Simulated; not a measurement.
## Lattice dynamics of HRh (Fm-3m)

It takes space group Fm-3m (No. 225, cubic). Conventional cell: a = 3.990 Å, b = 3.990 Å, c = 3.990 Å, α = 90.00°, β = 90.00°, γ = 90.00°. H has 6 Rh at 1.99 Å nearest. Nearest to Rh lie 6 H at 1.99 Å. Farther neighbours are not listed.

- method: DFT PBEsol, scalar-relativistic, plane waves, PAW; PAW set soft_1
- program: unnamed code
- settings of one run: cutoff 420 eV, 20×20×20 k-mesh, 4×4×4 q-mesh, Methfessel-Paxton occupations, smearing width 0.2 eV, PAW set soft 1
- cost: 2 runs, 5.2 min in all on 4 threads of Intel Xeon Platinum 8375C at 2.90GHz (Ice Lake), shared host (the runs of this entry)
- notes: Some magnetic starts kept moments in single points, but the one carried on lost them, and the others were not relaxed, so the runs shown are non-magnetic; if the real compound is magnetic, its cell and modes can differ much. With no gap, or one that is small against the smearing, the frequencies hang on the k mesh and the smearing, most of all near Kohn anomalies. The PAW files were made for PBE and serve the other functionals too. These are harmonic frequencies at zero temperature: anharmonic shifts, linewidths and thermal expansion are left out.
- space group (within 0.01 Å): Fm-3m
- volume per atom: 7.94 Å³
- electronic character: no gap on this mesh
- highest optical mode at the zone centre (no LO-TO term): 344 cm⁻¹
- lowest optical zone-centre mode: 344 cm⁻¹
- lowest mode on the q mesh (acoustic modes at Γ apart): 76.5 cm⁻¹
- highest frequency on the path or at a solved wavevector: 696 cm⁻¹
- zero-point energy per atom: 59.6 meV
- heat capacity at 300 K: 19.9 J/(mol atoms K)
- vibrational entropy at 300 K: 22.3 J/(mol atoms K)
- Debye temperature (second moment): 689 K
- imaginary modes on the 4×4×4 q mesh: none

The structure is a minimum as far as tested: no mode is imaginary at the 8 irreducible wavevectors of the 4×4×4 mesh, and the softest away from the acoustic zeros lies at 76 cm⁻¹. The optical modes at Γ form one degenerate level at 344 cm⁻¹.

[Hosts, paths, dates, database ids (printed as entryN), source tags and the programs' standing remarks are cut or masked in the printed files.]
